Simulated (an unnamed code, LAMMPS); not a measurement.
## Glassy nearly rigid 75SiO2-25ZnO (mol %) at 1800 K (143 atoms): a reference run and its variants

Density of this cell: 2.71 g/cm³. The cell holds 143 atoms: 39 Si, 13 Zn and 91 O. Cell: a = 12.772 Å, b = 12.772 Å, c = 12.772 Å, α = 90.0°, β = 90.0°, γ = 90.0°. 143 atoms (39 Si, 13 Zn, 91 O) placed at random at 2.71 g/cm³, melted at 4000 K for 10 ps at fixed volume with the Morse and Coulomb pair potential with partial charges (Pedone, Malavasi, Menziani, Cormack and Segre, J. Phys. Chem. B 110, 11780 (2006)). Snapshot at the end of a hold of 10 ps at 1800 K and fixed volume.

Geometry: as in the input.

Reference run: Kohn-Sham DFT, PBE, PAW (set soft_2), plane waves (unnamed code), cutoff 420 eV, Γ point, fermi-dirac smearing of 0.155 eV.

```
r.m.s. force component                           : 2.691 eV/Å
pressure                                         : 3.018 GPa
gap (highest filled to lowest empty level) : 1.353 eV
SCF cycles                                       : 11
time                                             : 31 s on 8 threads of Arm Neoverse V2, shared host
```

**Question.** The same geometry is run again with each of these changes. How far do the results move, and how long does each run take?
- k-mesh 2×2×2
- functional BLYP
- cutoff 250 eV
- dispersion D3(BJ)+ATM
- support functions medium
- functional revPBE
- cutoff 500 eV
- own harder PAW set (930 eV)
- basis.ecutwfc = "350 eV"

Each row is set against the plane-wave reference (Kohn-Sham DFT, PBE, PAW (set soft_2), plane waves; r.m.s. force component 2.69 eV/Å). Energies are set beside the reference only for runs with its functional, potentials and electron count. The program adds a Pulay correction for the finite basis to its stress, so pressure follows the cutoff otherwise than in a code without one. Times are for 8 threads of Arm Neoverse V2, shared host. The reference's time includes grids, which some other runs skip.

```tsv
run	Δ force, r.m.s. (meV/Å)	share of r.m.s. force (%)	Δ energy (meV/atom)	Δ pressure (GPa)	Δ gap (eV)	cycles	time	host memory (GiB)
reference	-	-	-	-	-	11	31 s	3.3
k-mesh 2×2×2	2.54	0.0945	-0.436	0.0047	-0.0129	11	5.1 min	13
functional BLYP	57.2	2.12	-	1.57	-0.0247	12	30 s	3.3
cutoff 250 eV	174	6.45	1254	1.20	-0.0666	12	18 s	1.8
dispersion D3(BJ)+ATM	9.27	0.345	-	-1.42	0	11	29 s	3.3
support functions medium	1.08	0.0401	-5.19	0.0061	5.0e-4	17	2.4 min	4.6
functional revPBE	57.2	2.13	-	2.25	0.074	11	29 s	3.3
cutoff 500 eV	1.17	0.0433	-3.61	0.0146	9.0e-4	11	36 s	4.1
own harder PAW set (930 eV)	9.26	0.344	-	-0.0515	0.0026	14	2 min	10
basis.ecutwfc = "350 eV"	10.2	0.380	54.5	-0.045	-0.0043	11	24 s	2.6
```

Among the changes of functional, dispersion, potentials or spin set against this reference, functional revPBE moves the forces most, by 57 meV/Å r.m.s. (2.1 %). Among numerical settings the force difference runs from 1.1 meV/Å (support functions medium) to 174 meV/Å (cutoff 250 eV). At 143 atoms the run with support functions medium takes roughly 4.7 times the time of plane waves (whose run also made extra analyses, so the like-for-like ratio is larger), in 17 SCF cycles against 11. In energy the support functions at preset levels lie below plane waves at 420 eV. Their grid holds more waves than that cutoff, so part of the difference is likely the reference's own basis error. 

[Logs are printed without paths, hosts, clocks, repeated set-up lines and the standing remarks that a program may print on its own settings, such as how far it seeks lower states.]

[Hosts, paths, dates, database ids (printed as entryN), source tags and the programs' standing remarks are cut or masked in the printed files.]
